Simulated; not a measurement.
# PbO (model structure): what the settings do to the optical spectrum, part 2 of 2

How far do the settings move the optical read-outs of PbO (model structure)? The cell was made here by substitution or stacking, whether or not such a phase is known.

DFT, PBE, plane-wave PAW, default files, scalar-relativistic, independent-particle optical response without local fields.

So far. Step 4 (Line width, 0.03 eV): The static polarisability stays at 2.86 Å, the least direct gap stays at 2.58 eV, the onset stays at 2.58 eV and the strongest peak goes from 3.72 to 3.70 eV, at about the same cost.

### Step 7. Open boundary along the normal

Images of the sheet along the normal can still act on each other, so their distance or their coupling is changed.

input.yaml reads:

```yaml
crystal:
  lattice:
    - [3.7537475573, 0.0, 0.0]
    - [0.0, 3.5824368916, 0.0]
    - [0.0, 0.0, 17.74]
  atoms:
    - { symbol: Pb, position: [-0.0516505991, 0.0, 0.5770873861] }
    - { symbol: Pb, position: [0.4483494009, 0.5, 0.4229126139] }
    - { symbol: O, position: [0.3279375991, 0.5, 0.5469033318] }
    - { symbol: O, position: [0.8279375991, 0.0, 0.4530966682] }
  periodic: [true, true, false]
kpoints:
  mp_grid: { grid: [7, 8, 1] }
scf:
  occupations: { method: fixed }
hamiltonian:
  xc: pbe
  pseudopotentials: { kind: paw }
output:
  optics:
    e_range: [0, 12]
    de: 0.05
    sigma: 0.1
    nscf_kmesh: { grid: [12, 14, 1] }
    bands: { spectra_wanted_up_to: 12 }
```

The run is started by

```sh
$ dft run input.yaml --threads 4 --pin off --max-ram 8192MiB --backend cpu --events-out ev --progress --plain --runs-dir out
```

Numbers of over 12 decimals in the logs are rounded to 6 here.

Log:

```text
[...]
Crystal: 4 atoms, lattice volume = 393.612 Å³
Basis set: ecut = 420 eV, 7651 PW (Γ)
Bands: 24, of which v1, the nominal top of the filled ones, is band 20 counted from 1 (19 counted from 0)
[...]
k-points: 20 of 56 (time reversal used)
[...]
SCF 1 converged in 9 iterations: F = -24946.945815 eV  dr2 = 7.06e-12
[...]
SCF converged after 9 iterations
Free energy (F): -24946.945815 eV
[...]
Fermi energy:    -4.801492 eV
[...]
(head of the table of spectra)
# eps_inf(xx yy zz) = 2.226200 2.329923 1.952593
# eps_inf_bands = all
# eps_inf_summed_bands(xx yy zz) = 2.169695 2.274282 1.895701
# eps_inf_completed(xx yy zz) = 2.226200 2.329923 1.952593
# k_sum = mesh_cells
# eps2_relative_error = 0.0010
# eps_inf_relative_error = 0.0041
# f_sum_n_eff(xx yy zz) = 18.234134 18.460927 18.216434 of n_electrons = 40.000000
# f_sum_n_eff_momentum_only(xx yy zz) = 13.907310 14.042836 13.961252
# n_bands = 70
# n_bands_set_by = photon_energy
# valid_up_to_ev = 18.062988
# evaluated_top_ev = 37.400000
# all_electron_strengths = true
# band_completion = completed
# lanczos_steps = 9
# wanted_up_to_ev = 12.000000
# change_inside_cells = 0.0008 (estimated)
```

The job ended after 1.7 min (4 threads of AMD EPYC 7R43, shared host; peak memory 2.1 GiB; 6.7 min of CPU time).

Read-outs, printed or worked out from the files:

| Item | Value |
| --- | --- |
| static polarisability along x | 2.856 Å |
| onset (0.5 % absorbance, or the direct gap if higher) | 2.585 eV |
| strongest absorbance peak | 3.719 eV |
| peak absorbance | 14.72 % |
| least direct gap on the mesh | 2.585 eV |
| bands summed | 70 |
| spectra valid up to | 18.06 eV |
| program's estimate of the k-sum error in Im epsilon | 0.1 % |
| electrons in the f-sum | 18.23 |

The absorbance of the free sheet, E ∥ x has structure finer than the step of the table below, so its rows give means over 0.5 eV, whole bins alone (the curve runs from 0 to 12 eV). Peaks (eV: height): base run 3.70: 14.6, 4.60: 9.07, 5.65: 14.1, 7.20: 12.0, 10.05: 9.34; open boundary along the normal 3.70: 14.6, 4.60: 9.12, 5.70: 13.7, 7.20: 12.4, 10.05: 9.63.

The runs together, line E ∥ x. The absorbance of the free sheet, E ∥ x by photon energy; means over each step:

```tsv
photon energy (eV)	base run (%)	open boundary along the normal (%)
2.0	0	0
2.5	1.63	1.63
3.0	4.96	4.96
3.5	9.30	9.30
4.0	10.0	10.0
4.5	7.99	8.01
5.0	6.64	6.67
5.5	11.2	11.0
6.0	7.61	7.89
6.5	9.11	8.94
7.0	10.6	10.7
7.5	10.8	10.6
8.0	6.67	7.02
8.5	6.34	6.11
9.0	5.38	4.88
9.5	6.41	6.86
10.0	8.00	8.46
10.5	6.64	6.04
11.0	4.36	4.94
11.5	4.81	4.14
```

The static polarisability stays at 2.86 Å, the least direct gap stays at 2.58 eV, the onset stays at 2.58 eV and the strongest peak stays at 3.72 eV, at 2.2 times the base run's time.

### Step 8. Uniaxial strain, x -4.0 %

Deforming the cell changes overlaps and with them gaps and oscillator strengths.

input.yaml, the sections that differ from step 7:

```yaml
crystal:
  lattice:
    - [3.603597655, 0.0, 0.0]
    - [0.0, 3.5824368916, 0.0]
    - [0.0, 0.0, 17.74]
  atoms:
    - { symbol: Pb, position: [-0.0516505991, 0.0, 0.5770873861] }
    - { symbol: Pb, position: [0.4483494009, 0.5, 0.4229126139] }
    - { symbol: O, position: [0.3279375991, 0.5, 0.5469033318] }
    - { symbol: O, position: [0.8279375991, 0.0, 0.4530966682] }
output:
  optics:
    e_range: [0, 12]
    de: 0.05
    sigma: 0.1
    nscf_kmesh: { grid: [14, 14, 1] }
    bands: { spectra_wanted_up_to: 12 }
# kpoints, scf, hamiltonian: as in step 7
```

Log:

```text
[...]
Crystal: 4 atoms, lattice volume = 229.017 Å³
Basis set: ecut = 420 eV, 4433 PW (Γ)
Bands: 24, of which v1, the nominal top of the filled ones, is band 20 counted from 1 (19 counted from 0)
[...]
k-points: 20 of 56 (time reversal used)
[...]
SCF 1 converged in 9 iterations: F = -24946.904753 eV  dr2 = 5.16e-12
[...]
SCF converged after 9 iterations
Free energy (F): -24946.904753 eV
[...]
Fermi energy:    -0.441489 eV
[...]
(head of the table of spectra)
# eps_inf(xx yy zz) = 3.101336 3.247942 2.589301
# eps_inf_bands = all
# eps_inf_summed_bands(xx yy zz) = 3.002878 3.152171 2.490628
# eps_inf_completed(xx yy zz) = 3.101336 3.247942 2.589301
# k_sum = mesh_cells
# eps2_relative_error = 0.0009
# eps_inf_relative_error = 0.0039
# f_sum_n_eff(xx yy zz) = 18.158234 18.441140 18.128302 of n_electrons = 40.000000
# f_sum_n_eff_momentum_only(xx yy zz) = 13.774780 14.058376 13.881567
# n_bands = 56
# n_bands_set_by = photon_energy
# valid_up_to_ev = 17.391829
# evaluated_top_ev = 37.200000
# all_electron_strengths = true
# band_completion = completed
# lanczos_steps = 11
# wanted_up_to_ev = 12.000000
# change_inside_cells = 0.0021 (estimated)
```

Elapsed: 48 s, on 4 threads; peak memory 1.6 GiB; 3.1 min of CPU time.

This step gave:

```
static polarisability along x                         : 2.966 Å
onset (0.5 % absorbance, or the direct gap if higher) : 2.456 eV
strongest absorbance peak                             : 5.896 eV
peak absorbance                                       : 14.01 %
least direct gap on the mesh                          : 2.456 eV
bands summed                                          : 56
spectra valid up to                                   : 17.39 eV
program's estimate of the k-sum error in Im epsilon   : 0.09 %
electrons in the f-sum                                : 18.16
```

The atoms keep their fractional positions in the strained cell; they aren't relaxed.

The absorbance of the free sheet, E ∥ x has structure finer than the step of the table below, so its rows give means over 0.25 eV, whole bins alone (the curve runs from 0 to 12 eV). Peaks (eV: height): base run 3.700: 14.6, 4.600: 9.07, 5.650: 14.1, 7.200: 12.0, 10.050: 9.34; uniaxial strain, x -4.0 % 3.750: 12.8, 5.900: 14.0, 6.700: 10.6, 8.000: 11.2, 9.050: 9.12, 10.150: 9.38.

The runs together, line E ∥ x. The absorbance of the free sheet, E ∥ x by photon energy; means over each step:

```tsv
photon energy (eV)	base run (%)	uniaxial strain, x -4.0 % (%)
2.00	0	0
2.25	0.00151	0.123
2.50	1.11	3.30
2.75	4.51	4.73
3.00	4.87	4.73
3.25	5.76	5.54
3.50	8.60	7.76
3.75	13.4	11.8
4.00	9.96	10.5
4.25	7.10	8.10
4.50	8.27	7.53
4.75	7.92	8.09
5.00	6.22	7.04
5.25	7.65	7.51
5.50	11.2	10.00
5.75	12.9	11.9
6.00	6.68	11.0
6.25	6.63	4.72
6.50	9.55	7.17
6.75	9.72	10.2
7.00	10.3	10.2
7.25	11.4	10.4
7.50	11.3	8.92
7.75	8.52	10.1
8.00	6.45	10.5
8.25	6.11	8.29
8.50	6.25	7.10
8.75	6.61	7.71
9.00	4.82	9.01
9.25	5.97	7.57
9.50	6.38	6.53
9.75	6.79	7.12
10.00	8.55	8.66
10.25	7.45	8.58
10.50	6.62	7.34
10.75	6.09	6.93
11.00	3.98	4.42
11.25	4.00	3.23
11.50	5.02	4.59
11.75	5.08	4.89
```

The static polarisability goes from 2.86 to 2.97 Å, the least direct gap goes from 2.58 to 2.46 eV, the onset goes from 2.58 to 2.46 eV and the strongest peak, at 3.72 eV before, now lies at 5.90 eV (another peak of like height takes the lead), at about the same cost.

### Step 9. Cost and result

Missteps, static runs and runs along another axis are left out of this table.

Times are for 4 threads of AMD EPYC 7R43, shared host. The series side by side:

```tsv
no.	run	strongest absorbance peak (eV)	static polarisability along x (Å)	onset (0.5 % absorbance, or the direct gap if higher) (eV)	time	memory (GiB)
1	spectrum	3.719	2.856	2.585	46 s	1.6
2	line width, 0.03 eV	3.703	2.855	2.585	49 s	1.6
3	biaxial strain, x -4.0 %, y -4.0 %	6.013	2.943	2.634	46 s	1.5
4	open boundary along the normal	3.719	2.856	2.585	1.7 min	2.1
5	uniaxial strain, x -4.0 %	5.896	2.966	2.456	48 s	1.6
```

### Step 10. Summary of results

```yaml
static_polarisability_along_x: 2.86 Å
onset_0p5_absorbance_or_the_direct_gap_if_higher: 2.58 eV
strongest_absorbance_peak: 3.72 eV
peak_absorbance: 14.7 %
```

What this shows: The static polarisability, missteps apart, moves most in “uniaxial strain, x -4.0 %” (+4 %) and “biaxial strain, x -4.0 %, y -4.0 %” (+3 %). It changes by under 1 % in “line width, 0.03 eV” and “open boundary along the normal”. Lines 0.1 eV wide carry a tail of absorption under the direct gap, past the threshold already at 2.49 eV. Excitons and phonon-assisted transitions are missing, and so are local fields; PBE gaps are as a rule too small, which pulls the onset down and the polarisability up, while the missing spin-orbit coupling works the other way with such heavy atoms. In the base run ε includes the program's bounded estimate of what the bands above those summed add. Spin-orbit coupling is left out although heavy atoms are present. In the base run the cell is 17.7 Å high, and the in-plane polarisability is (ε − 1) times that height over 4π; a run in another cell uses its own height.

[Logs are printed without paths, hosts, clocks, repeated set-up lines and the standing remarks that a program may print on its own settings, such as how far it seeks lower states.]

[Hosts, paths, dates, database ids (printed as entryN), source tags and the programs' standing remarks are cut or masked in the printed files.]
